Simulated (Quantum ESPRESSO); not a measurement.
# MoSe2 (P6_3/mmc): functionals and potentials for phonons

Aim: how far do the phonons of MoSe2 (P6_3/mmc) hang on the functional and the potentials?

Calculated with Quantum ESPRESSO 7.5; DFT LDA, scalar-relativistic, plane waves, GBRV ultrasoft pseudopotentials.

The experiments to compare with:

“Emergence of superconductivity in (NH3)yMxMoSe2 (M: Li, Na and K)” (2016, pmc:4941414) reports for MoSe2, 2H hexagonal, by single-crystal XRD (crystal separated from a vapour-transport-grown agglomeration): lattice constant a (a of pristine MoSe2) 3.289 ± 0.007 Å [piece separated from a vapour-transport agglomeration; fairly large uncertainty]; lattice constant c (c of pristine MoSe2) 12.96 ± 0.03 Å [piece separated from a vapour-transport agglomeration; fairly large uncertainty].

“Raman Scattering with infrared excitation resonant with MoSe2 indirect band gap” (2022, arxiv:2208.02505) reports for MoSe2, 2H, by FTIR transmission, Tauc procedure (commercial single crystal, 300 K): band gap (indirect gap from Tauc analysis of absorbance) 1.16 ± 0.02 eV [Tauc extrapolation of absorbance; indirect phonon-assisted edge, differs from the PL …].

The database entry behind the starting cell has ideal inner coordinates that were not refined, so it need not match the best structure at ambient conditions.

**1. Set-up**

It takes space group P6_3/mmc (No. 194, hexagonal). The conventional cell has a = 3.288 Å, b = 3.288 Å, c = 12.900 Å, α = 90.00°, β = 90.00°, γ = 120.00°. Nearest to Mo lie 6 Se at 2.49 Å. Se has 3 Mo at 2.49 Å nearest. Farther neighbours and most contacts between anions are not listed.

**2. A probe with smearing**

A cheap run with smearing and empty bands tells whether the crystal has a gap, which decides between fixed occupations and smearing later on.

probe.in reads:

```
 &control
    calculation='scf',
    prefix='x',
    outdir='./tmp',
    pseudo_dir='./pseudo',
    tprnfor=.true.,
    tstress=.true.,
    verbosity='high',
 /
 &system
    ibrav=0,
    nat=6,
    ntyp=2,
    ecutwfc=40.0,
    ecutrho=240.0,
    occupations='smearing',
    smearing='gaussian',
    degauss=0.01,
 /
 &electrons
    conv_thr=1.0d-07,
    mixing_beta=0.7,
    electron_maxstep=100,
 /
ATOMIC_SPECIES
 Mo     95.9500  Mo.upf
 Se     78.9710  Se.upf
CELL_PARAMETERS angstrom
     3.288000000    0.000000000    0.000000000
    -1.644000000    2.847491530    0.000000000
     0.000000000    0.000000000   12.900000000
ATOMIC_POSITIONS crystal
 Mo     0.333333330   0.666666670   0.250000000
 Mo     0.666666670   0.333333330   0.750000000
 Se     0.333333330   0.666666670   0.625000000
 Se     0.666666670   0.333333330   0.125000000
 Se     0.333333330   0.666666670   0.875000000
 Se     0.666666670   0.333333330   0.375000000
K_POINTS automatic
 6 6 2 0 0 0
```

Command:

```
OMP_NUM_THREADS=1 mpirun -n 4 pw.x -nk 4 -in probe.in > probe.out
```

The log of the run:

```text
[banners, grids, parts of the stress and lines that vanish by symmetry left out]
Program PWSCF v.7.5
     Message from routine setup:
     using ibrav=0 with symmetry is DISCOURAGED, use correct ibrav instead
[...]
kinetic-energy cutoff     =      40.0000  Ry
     charge density cutoff     =     240.0000  Ry
     scf convergence threshold =      1.0E-07
[...]
Exchange-correlation= SLA  PZ   NOGX NOGC
                           (   1   1   0   0   0   0   0)
[...]
24 Sym. Ops., with inversion, found (12 have fractional translation)
[...]
(     0          1          0      )
                  (     0          0          1      )
[...]
(  0.0000000  1.0000000  0.0000000 )
                  (  0.0000000  0.0000000  1.0000000 )
[...]
(     0         -1          0      )       ( -0.0000000 )
[...]
number of k points=    14  Gaussian smearing, width (Ry)=  0.0100
[...]
End of self-consistent calculation
[...]
the Fermi energy is    10.8575 ev
!    total energy              =    -452.06554746 Ry
[...]
convergence has been achieved in   7 iterations
[...]
atom    1 type  1   force =    -0.00000000    0.00000000   -0.00000000
     atom    2 type  1   force =    -0.00000000   -0.00000000    0.00000000
     atom    3 type  2   force =     0.00000000    0.00000000   -0.02365724
     atom    4 type  2   force =     0.00000000   -0.00000000   -0.02365724
     atom    5 type  2   force =     0.00000000    0.00000000    0.02365724
     atom    6 type  2   force =    -0.00000000    0.00000000    0.02365724
[...]
Total force =     0.047314     Total SCF correction =     0.000539
[...]
total   stress  (Ry/bohr**3)                   (kbar)     P=        5.58
[...]
XML data file, charge density, pseudopotentials, collected wavefunctions

   JOB DONE.
```

It took 11 s on 4 MPI ranks of Arm Neoverse V1, shared host.

Read from the output:

```yaml
volume_per_atom: 20.13 Å³
pressure: 0.5583 GPa
gap_on_the_k_mesh: 0.8278 eV
```

A gap of 0.83 eV opens on this mesh, so the crystal is taken as an insulator; the start stands at 0.56 GPa.

**3. Relaxing the cell and atoms**

The relaxation runs at a cutoff a fifth above that of the response, since stress converges more slowly with the basis than frequencies do. Forces and stress are brought to rest with tight thresholds.

relax.in, as its differences from probe.in of step 2:

```diff
@@ -1,3 +1,3 @@
  &control
-    calculation='scf',
+    calculation='vc-relax',
     prefix='x',
@@ -7,3 +7,5 @@
     tstress=.true.,
-    verbosity='high',
+    forc_conv_thr=2.0d-05,
+    etot_conv_thr=1.0d-07,
+    nstep=40,
  /
@@ -13,12 +15,16 @@
     ntyp=2,
-    ecutwfc=40.0,
-    ecutrho=240.0,
-    occupations='smearing',
-    smearing='gaussian',
-    degauss=0.01,
+    ecutwfc=48,
+    ecutrho=288.0,
+    occupations='fixed',
+    nbnd=28,
  /
  &electrons
-    conv_thr=1.0d-07,
+    conv_thr=1.0d-11,
     mixing_beta=0.7,
     electron_maxstep=100,
+ /
+ &ions
+ /
+ &cell
+    press_conv_thr=0.2,
  /
```

Command:

```
OMP_NUM_THREADS=1 mpirun -n 4 pw.x -nk 4 -in relax.in > relax.out
```

The log of the run:

```text
[banners, grids, parts of the stress and lines that vanish by symmetry left out]
[banner, memory and clock lines left out]
Program PWSCF v.7.5

[...]
kinetic-energy cutoff     =      48.0000  Ry
     charge density cutoff     =     288.0000  Ry
     scf convergence threshold =      1.0E-11
[...]
energy convergence thresh.=      1.0E-07
     force convergence thresh. =      2.0E-05
     press convergence thresh. =      2.0E-01
     Exchange-correlation= SLA  PZ   NOGX NOGC
                           (   1   1   0   0   0   0   0)
[...]
24 Sym. Ops., with inversion, found (12 have fractional translation)
[...]
number of k points=    14
[...]
End of self-consistent calculation
[...]
highest occupied, lowest unoccupied level (ev):    10.4648   11.2927
!    total energy              =    -452.06729091 Ry
[...]
convergence has been achieved in  16 iterations
[...]
atom    1 type  1   force =     0.00000000   -0.00000000    0.00000000
     atom    2 type  1   force =    -0.00000000   -0.00000000   -0.00000000
     atom    3 type  2   force =     0.00000000    0.00000000   -0.02358517
     atom    4 type  2   force =     0.00000000   -0.00000000   -0.02358517
     atom    5 type  2   force =    -0.00000000    0.00000000    0.02358517
     atom    6 type  2   force =     0.00000000    0.00000000    0.02358517
     Total force =     0.047170     Total SCF correction =     0.000001
[...]
total   stress  (Ry/bohr**3)                   (kbar)     P=        5.08
[...]
number of bfgs steps    =   0
[...]
CELL_PARAMETERS (angstrom)
[...]
ATOMIC_POSITIONS (crystal)
Mo               0.3333333300        0.6666666700        0.2500000000
Mo               0.6666666700        0.3333333300        0.7500000000
Se               0.3333333300        0.6666666700        0.6240325011
Se               0.6666666700        0.3333333300        0.1240325011
[...]
New effective cutoffs (rho, wfc):  289.17   48.19
[...]
End of self-consistent calculation
[...]
highest occupied, lowest unoccupied level (ev):    10.3374   11.1889
!    total energy              =    -452.07008028 Ry
[...]
convergence has been achieved in  10 iterations
[...]
atom    1 type  1   force =    -0.00000000   -0.00000000    0.00000000
     atom    2 type  1   force =    -0.00000000    0.00000000    0.00000000
     atom    3 type  2   force =     0.00000000    0.00000000   -0.00875387
     atom    4 type  2   force =    -0.00000000    0.00000000   -0.00875387
     atom    5 type  2   force =     0.00000000   -0.00000000    0.00875387
     atom    6 type  2   force =     0.00000000   -0.00000000    0.00875387
     Total force =     0.017508     Total SCF correction =     0.000000
[...]
total   stress  (Ry/bohr**3)                   (kbar)     P=      -10.76
[...]
number of bfgs steps    =   1
[...]
CELL_PARAMETERS (angstrom)
[...]
ATOMIC_POSITIONS (crystal)
[...]
New effective cutoffs (rho, wfc):  292.78   48.79
[...]
End of self-consistent calculation
[...]
highest occupied, lowest unoccupied level (ev):    10.3813   11.2566
!    total energy              =    -452.07158531 Ry
[...]
convergence has been achieved in  14 iterations
[...]
atom    1 type  1   force =     0.00000000   -0.00000000   -0.00000000
     atom    2 type  1   force =    -0.00000000   -0.00000000    0.00000000
[...]
highest occupied, lowest unoccupied level (ev):    11.0874   11.8224
!    total energy              =    -452.07279771 Ry
[...]
convergence has been achieved in  11 iterations
[...]
Total force =     0.004168     Total SCF correction =     0.000000
[...]
total   stress  (Ry/bohr**3)                   (kbar)     P=        4.85
[...]
number of bfgs steps    =   9
[...]
highest occupied, lowest unoccupied level (ev):    11.0661   11.7986
!    total energy              =    -452.07283453 Ry
[...]
convergence has been achieved in  11 iterations
[...]
Total force =     0.001565     Total SCF correction =     0.000002
[...]
total   stress  (Ry/bohr**3)                   (kbar)     P=        1.98
[...]
number of bfgs steps    =  10
[...]
New effective cutoffs (rho, wfc):  296.09   49.49
[...]
highest occupied, lowest unoccupied level (ev):    11.0336   11.7700
!    total energy              =    -452.07284219 Ry
[...]
convergence has been achieved in   8 iterations
[...]
Total force =     0.000003     Total SCF correction =     0.000003
[...]
total   stress  (Ry/bohr**3)                   (kbar)     P=        0.02
[...]
number of bfgs steps    =  11
[...]
CELL_PARAMETERS (angstrom)
[...]
ATOMIC_POSITIONS (crystal)
[...]
New effective cutoffs (rho, wfc):  296.07   49.49
[...]
End of self-consistent calculation
[...]
highest occupied, lowest unoccupied level (ev):    11.0324   11.7690
!    total energy              =    -452.07284220 Ry
[...]
convergence has been achieved in   7 iterations
[...]
atom    5 type  2   force =    -0.00000000    0.00000000   -0.00000075
     atom    6 type  2   force =    -0.00000000   -0.00000000   -0.00000075
     Total force =     0.000001     Total SCF correction =     0.000000
[...]
total   stress  (Ry/bohr**3)                   (kbar)     P=        0.00
[...]
bfgs converged in  13 scf cycles and  12 bfgs steps
[...]
End of BFGS Geometry Optimization
     Final enthalpy           =    -452.0728421995 Ry
     File ./tmp/x.bfgs deleted, as requested
[...]
CELL_PARAMETERS (angstrom)
[...]
ATOMIC_POSITIONS (crystal)
[...]
Se               0.3333333300        0.6666666700        0.8806111825
Se               0.6666666700        0.3333333300        0.3806111825
[...]
Final scf calculation at the relaxed structure.
[...]
kinetic-energy cutoff     =      48.0000  Ry
     charge density cutoff     =     288.0000  Ry
     scf convergence threshold =      1.0E-13
[...]
press convergence thresh. =      2.0E-01
     Exchange-correlation= SLA  PZ   NOGX NOGC
                           (   1   1   0   0   0   0   0)
[...]
24 Sym. Ops., with inversion, found (12 have fractional translation)
[...]
number of k points=    14
[...]
c_bands:  1 eigenvalues not converged
     c_bands:  1 eigenvalues not converged
     c_bands:  1 eigenvalues not converged
     c_bands:  2 eigenvalues not converged
[...]
End of self-consistent calculation
[...]
highest occupied, lowest unoccupied level (ev):    11.0324   11.7690
!    total energy              =    -452.07262601 Ry
[...]
convergence has been achieved in  16 iterations
[...]
atom    1 type  1   force =     0.00000000    0.00000000    0.00000000
     atom    2 type  1   force =     0.00000000    0.00000000   -0.00000000
     atom    3 type  2   force =    -0.00000000   -0.00000000   -0.00000230
     atom    4 type  2   force =    -0.00000000   -0.00000000   -0.00000230
     atom    5 type  2   force =     0.00000000    0.00000000    0.00000230
     atom    6 type  2   force =    -0.00000000   -0.00000000    0.00000230
     Total force =     0.000005     Total SCF correction =     0.000000
[...]
total   stress  (Ry/bohr**3)                   (kbar)     P=       -0.18
[...]
XML data file, charge density, pseudopotentials, collected wavefunctions
```

Wall time 4.6 min (4 MPI ranks); 18 min of CPU time.

The steps of the relaxation:

```
step  energy less that of the first step (eV)  largest force (eV/Å)  pressure (GPa)  volume (Å³)
   1                                   0.0000                0.6064            0.51       120.78
   2                                  -0.0380                0.2251           -1.08       121.09
   3                                  -0.0584                0.0269           -1.13       120.09
   4                                  -0.0636                0.0191           -0.46       119.02
   5                                  -0.0648                0.0496           -0.10       118.56
   6                                  -0.0661                0.0747            0.17       118.14
   7                                  -0.0679                0.0936            0.39       117.63
   8                                  -0.0704                0.1038            0.58       116.97
   9                                  -0.0733                0.0949            0.68       116.11
  10                                  -0.0749                0.0536            0.48       115.56
  11                                  -0.0754                0.0201            0.20       115.72
  12                                  -0.0755                0.0000            0.00       115.92
  13                                  -0.0755                0.0000            0.00       115.93
  14                                  -0.0726                0.0001           -0.02       115.93
```

```
conventional cell, symmetrised  before   after  change
                         a (Å)   3.288   3.247  -1.3 %
                         b (Å)   3.288   3.247  -1.3 %
                         c (Å)  12.900  12.699  -1.6 %
              volume (Å³/atom)   20.13   19.32  -4.0 %
```

The atoms that moved most (Å, as changes of fractional coordinates times the final cell):

```
atom     dx     dy      dz  length
 Se3  0.000  0.000  -0.071   0.071
 Se5  0.000  0.000   0.071   0.071
 Se4  0.000  0.000  -0.071   0.071
 Se6  0.000  0.000   0.071   0.071
```

Final coordinates:

```cif
data_structure
_symmetry_space_group_name_H-M 'P 1'
_symmetry_Int_Tables_number 1
_cell_length_a 3.2467
_cell_length_b 3.2467
_cell_length_c 12.6993
_cell_angle_alpha 90.000
_cell_angle_beta 90.000
_cell_angle_gamma 120.000
_cell_volume 115.93
loop_
_atom_site_label
_atom_site_type_symbol
_atom_site_fract_x
_atom_site_fract_y
_atom_site_fract_z
_atom_site_occupancy
Mo1 Mo 0.33333 0.66667 0.25000 1
Mo2 Mo 0.66667 0.33333 0.75000 1
Se3 Se 0.33333 0.66667 0.61939 1
Se4 Se 0.66667 0.33333 0.11939 1
Se5 Se 0.33333 0.66667 0.88061 1
Se6 Se 0.66667 0.33333 0.38061 1
```

The last row of the table of steps is pw.x's closing run on a basis chosen anew for the final cell, so its energy can jump.

This step gave:

```yaml
volume_per_atom: 19.32 Å³
pressure: -0.01767 GPa
gap_on_the_k_mesh: 0.7366 eV
```

The volume changes by -4.0 % from the cell with which this run began.

**4. Self-consistent run for the response**

The response is built on this ground state, so it is converged far tighter than an energy would need. With a gap, occupations are fixed, which also allows the response to an electric field.

scf.in reads:

```
 &control
    calculation='scf',
    prefix='x',
    outdir='./tmp',
    pseudo_dir='./pseudo',
    tprnfor=.true.,
    tstress=.true.,
 /
 &system
    ibrav=0,
    nat=6,
    ntyp=2,
    ecutwfc=40.0,
    ecutrho=240.0,
    occupations='fixed',
    nbnd=28,
 /
 &electrons
    conv_thr=1.0d-12,
    mixing_beta=0.7,
    electron_maxstep=100,
 /
ATOMIC_SPECIES
 Mo     95.9500  Mo.upf
 Se     78.9710  Se.upf
CELL_PARAMETERS angstrom
     3.246692976    0.000000000    0.000000000
    -1.623346488    2.811718595    0.000000000
     0.000000000    0.000000000   12.699318726
ATOMIC_POSITIONS crystal
 Mo     0.333333333   0.666666667   0.250000000
 Mo     0.666666667   0.333333333   0.750000000
 Se     0.333333333   0.666666667   0.619388818
 Se     0.666666667   0.333333333   0.119388818
 Se     0.333333333   0.666666667   0.880611182
 Se     0.666666667   0.333333333   0.380611182
K_POINTS automatic
 6 6 2 0 0 0
```

Command:

```
OMP_NUM_THREADS=1 mpirun -n 4 pw.x -nk 4 -in scf.in > scf.out
```

The log of the run:

```text
[banners, grids, parts of the stress and lines that vanish by symmetry left out]
[banner, memory and clock lines left out]
Program PWSCF v.7.5

[...]
kinetic-energy cutoff     =      40.0000  Ry
     charge density cutoff     =     240.0000  Ry
     scf convergence threshold =      1.0E-12
[...]
Exchange-correlation= SLA  PZ   NOGX NOGC
                           (   1   1   0   0   0   0   0)
[...]
24 Sym. Ops., with inversion, found (12 have fractional translation)
[...]
number of k points=    14
[...]
End of self-consistent calculation
[...]
highest occupied, lowest unoccupied level (ev):    11.0328   11.7693
!    total energy              =    -452.07086185 Ry
[...]
convergence has been achieved in  17 iterations
[...]
atom    1 type  1   force =     0.00000000    0.00000000    0.00000000
     atom    2 type  1   force =    -0.00000000   -0.00000000   -0.00000000
     atom    3 type  2   force =    -0.00000000   -0.00000000   -0.00000297
     atom    4 type  2   force =    -0.00000000   -0.00000000   -0.00000297
     atom    5 type  2   force =     0.00000000    0.00000000    0.00000297
     atom    6 type  2   force =     0.00000000    0.00000000    0.00000297
     Total force =     0.000006     Total SCF correction =     0.000000
[...]
total   stress  (Ry/bohr**3)                   (kbar)     P=        0.21
[...]
XML data file, charge density, pseudopotentials, collected wavefunctions
```

Run time: 22 s. Hardware: 4 MPI ranks.

Numbers from this step:

| Item | Value |
| --- | --- |
| pressure | 0.021 GPa |
| gap on the k-mesh | 0.7365 eV |

The cell stands at 0.021 GPa, close enough for phonons.

(Continued in part 2 of 6.)

[Host names and launcher messages were left out of these logs when they were recorded.]

[Logs are printed without paths, hosts, clocks, repeated set-up lines and the standing remarks that a program may print on its own settings, such as how far it seeks lower states.]

[Hosts, paths, dates, database ids (printed as entryN), source tags and the programs' standing remarks are cut or masked in the printed files.]
